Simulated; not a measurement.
# Static dielectric constant and longitudinal phonon frequencies of CsLuS₂ along the c axis

## Problem

CsLuS₂ is taken here in a layered structure of space group R-3m, with LuS₂ sheets stacked along the c axis and caesium between them. The starting structure came from the Materials Project, a database of computed crystals, and need not be the stable polymorph. Two infrared-active transverse modes are polarised along c.

The static dielectric constant along c helps to set how well the crystal screens a charged defect. The longitudinal frequencies enter the scattering of carriers by polar phonons and mark the upper edges of the bands of high infrared reflectivity. The computed inputs and the constants are these:

| quantity | symbol | value | unit | origin |
| --- | --- | --- | --- | --- |
| volume of the primitive cell | $\Omega$ | 106.88 | Å³ | computed [1] |
| electronic dielectric constant along this axis | $\varepsilon_\infty$ | 4.945 | – | computed [1] |
| transverse frequency of polar mode 1 | $\omega_1$ | 103.2 | cm⁻¹ | computed [1] |
| oscillator strength of mode 1, the squared mode charge (Σ Z* e/√M)² | $S_1$ | 0.06977 | e²/u | computed [1] |
| transverse frequency of polar mode 2 | $\omega_2$ | 232.4 | cm⁻¹ | computed [1] |
| oscillator strength of mode 2, the squared mode charge (Σ Z* e/√M)² | $S_2$ | 0.2697 | e²/u | computed [1] |

[1] Computed: unnamed code, DFT PBEsol, scalar-relativistic, plane waves, PAW.

Constants: $e$ = 1.6022×10⁻¹⁹ C; $u$ = 1.6605×10⁻²⁷ kg; $e^2/4\pi\varepsilon_0$ = 14.4 eV Å; $c$ = 2.9979×10⁸ m/s.

(a) Derive $\varepsilon(\omega)$ for an electric field along c, and show where its zeros must lie.

(b) Find the static dielectric constant. Which mode contributes more to it, and why?

(c) Find both longitudinal frequencies for a wave travelling along c.

(d) Treat each mode as if the other did not exist. How large is the error, and what fixes its sign?

## Solution

### Two oscillators in one field

In the harmonic approximation and without damping, the mass-weighted amplitude of mode $j$ obeys

$$\ddot Q_j=-\omega_j^2Q_j+p_jE,\qquad p_j=\sum \frac{Z^*e_j}{\sqrt M},$$

where the sum runs over the atoms, $Z^*$ are the Born charges, $e_j$ the components of the eigenvector and $M$ the masses. The mode adds $p_jQ_j/\Omega$ to the polarisation. The electrons are assumed to follow the field instantly, which gives the constant $\varepsilon_\infty$. Solving for an oscillating field, with $S_j=p_j^2$,

$$\varepsilon(\omega)=\varepsilon_\infty+\sum_j\frac{\Omega_j^2}{\omega_j^2-\omega^2},\qquad \Omega_j^2=\frac{S_j}{\varepsilon_0\Omega}.$$

A longitudinal wave has $D=0$ with $E\neq0$, so its frequency is a zero of $\varepsilon(\omega)$. Every term of the sum rises with $\omega$ between the poles. Thus $\varepsilon$ climbs from $-\infty$ just above $\omega_1$ to $+\infty$ just below $\omega_2$, and from $-\infty$ just above $\omega_2$ to $\varepsilon_\infty$ at high frequency. One zero lies in each of these intervals. Below $\omega_1$ every term is positive, so there is none.

### Strengths as wavenumbers

For frequencies in cm⁻¹, $\Omega_j^2=KS_j/\Omega$ with $K=1/[\varepsilon_0(2\pi c)^2]$. With $S_j$ in $e^2/u$ and $\Omega$ in Å³, the factor $1.6022\times10^{-19}$ turns eV into J, $10^{-20}$ turns Å² into m², and 100 turns m into cm:

$$K=\frac{4\pi\times14.4\times1.6022\times10^{-19}}{1.6605\times10^{-27}\times10^{-20}\times(2\pi\times2.9979\times10^{8}\times100)^2}=4.9210\times10^{7}\ \text{cm}^{-2}\,\text{Å}^3\,u/e^2.$$

The two squared ionic plasma frequencies are

$$\Omega_1^2=\frac{4.9210\times10^{7}\times0.06977}{106.88}=32120\ \text{cm}^{-2},$$

$$\Omega_2^2=\frac{4.9210\times10^{7}\times0.2697}{106.88}=1.242\times10^{5}\ \text{cm}^{-2}.$$

### The static constant

At $\omega=0$,

$$\varepsilon(0)=4.945+\frac{32120}{103.2^2}+\frac{1.242\times10^5}{232.4^2}=4.945+3.016+2.300=10.26.$$

Mode 1 has only about a quarter of the strength of mode 2, yet it contributes more, because a static field displaces a soft oscillator further: the contribution goes as $1/\omega_j^2$.

### The coupled longitudinal modes

Clearing the denominators in $\varepsilon(\omega)=0$ gives a quadratic equation for $\omega_L^2$. The sum $\sigma$ and product $q$ of its roots are

$$\sigma=\omega_1^2+\omega_2^2+\frac{\Omega_1^2+\Omega_2^2}{\varepsilon_\infty},\qquad q=\omega_1^2\omega_2^2\,\frac{\varepsilon(0)}{\varepsilon_\infty}.$$

The second relation is the generalised Lyddane-Sachs-Teller relation. In numbers,

$$\sigma=103.2^2+232.4^2+\frac{32120+1.242\times10^5}{4.945}=96272\ \text{cm}^{-2},$$

$$q=\frac{103.2^2\times232.4^2\times10.26}{4.945}=1.1935\times10^{9}\ \text{cm}^{-4}.$$

The square root in the solution is $\sqrt{\sigma^2-4q}=67040$ cm⁻², so

$$\omega_{L1}=\sqrt{\frac{96272-67040}{2}}=120.9\ \text{cm}^{-1},$$

$$\omega_{L2}=\sqrt{\frac{96272+67040}{2}}=285.8\ \text{cm}^{-1}.$$

Each lies in its required interval. Between 103.2 and 120.9 cm⁻¹, and again between 232.4 and 285.8 cm⁻¹, $\varepsilon$ is negative and the crystal strongly reflects light polarised along c. Damping would round the edges of these bands.

### Each mode by itself

With only one term kept in the sum, the zero is at $\omega_L^2=\omega_j^2+\Omega_j^2/\varepsilon_\infty$. For the stronger mode,

$$\omega_{L2}^{\rm alone}=\sqrt{232.4^2+\frac{1.242\times10^5}{4.945}}=281.3\ \text{cm}^{-1}.$$

| quantity | by hand | reference | unit | hand value less reference |
| --- | --- | --- | --- | --- |
| strongest mode taken alone, against the diagonalisation of the dynamical matrix with the macroscopic field (longitudinal mode next above it) | 281.3 | 285.7 (a) | cm⁻¹ | −4.4 (−1.5 %) |
| highest zero of ε(ω), against the diagonalisation of the dynamical matrix with the macroscopic field | 285.8 | 285.7 (a) | cm⁻¹ | +0.10 (+0.0 %) |
| static dielectric constant, against the relaxed-ion tensor of the same run | 10.26 | 10.26 (a) | – | 0 (+0.0 %) |

(a) Full calculation, as in [1].

The reference is a diagonalisation of the dynamical matrix with the macroscopic field included, from the same PBEsol run. The isolated estimate is 1.5 % too low. The other two lines repeat the program's own physics with its own inputs, so their agreement confirms units and bookkeeping, not the properties of a real crystal.

The sign of the error follows from writing the exact condition for the upper zero as

$$\omega_{L2}^2=\omega_2^2+\frac{\Omega_2^2}{\varepsilon_\infty+\Omega_1^2/(\omega_1^2-\omega_{L2}^2)}.$$

Mode 1, driven above its resonance, moves against the field. It takes roughly 0.5 off the background constant, which weakens the screening and raises the frequency.

For the lower zero the roles are exchanged. Mode 2 is driven below its resonance and adds roughly 3 to a background of about 5, so the true frequency lies well below the isolated one. The size of this error follows from the sum rule: the two isolated squares also add up to $\sigma$, so the errors in $\omega_L^2$ are equal and opposite. The same error in the square weighs more at low frequency, and the isolated estimate for mode 1 comes out roughly 10 cm⁻¹, or 8 %, too high.

Treating the modes singly is therefore good for the upper longitudinal mode and poor for the lower one. In general it fails when another mode's contribution to $\varepsilon$ at the frequency sought is comparable with $\varepsilon_\infty$.

### What the inputs leave uncertain

The runs behind the computed values (settings):

| task | program | k mesh | cutoff | occupations | volume an atom (Å³) | gap on the mesh (eV) |
| --- | --- | --- | --- | --- | --- | --- |
| phonons by linear response | unnamed code | 9×9×9 | 420 eV | fixed | 26.720 | 1.89 |

Semilocal functionals such as PBEsol usually make gaps too small and $\varepsilon_\infty$ too large. If $\varepsilon_\infty$ were a tenth too large, correcting it alone would lower $\varepsilon(0)$ by about 0.5 and raise $\omega_{L2}$ by about 5 cm⁻¹, slightly more than the error of the isolated treatment for that mode. With the strengths held fixed, a value of $\omega_1$ that is 5 % too high would make $\varepsilon(0)$ too small by about 0.3. Piezoelectric strain adds nothing, because R-3m has a centre of inversion.

### The next calculation

The next step would be to recompute $\varepsilon_\infty$ with a hybrid functional. The expected fall in $\varepsilon_\infty$ would raise both longitudinal frequencies and lower $\varepsilon(0)$, if the transverse frequencies and mode charges stayed as they are. Recomputing those as well could add to or offset the change: stiffer transverse modes would lower $\varepsilon(0)$ further, while larger mode charges would raise it.

Wall times in the study that this comes from, which may hold more runs than are used here (PBEsol, CsLuS2, 4 atoms, k-mesh 9×9×9, cutoff 420 eV), all on 2 threads of Intel Xeon 6975P-C (Granite Rapids), shared host:

| run | runs | wall time |
| --- | --- | --- |
| cell relaxation | 2 | 14 to 22 s each |
| DFPT phonons | 1 | 6.5 min |
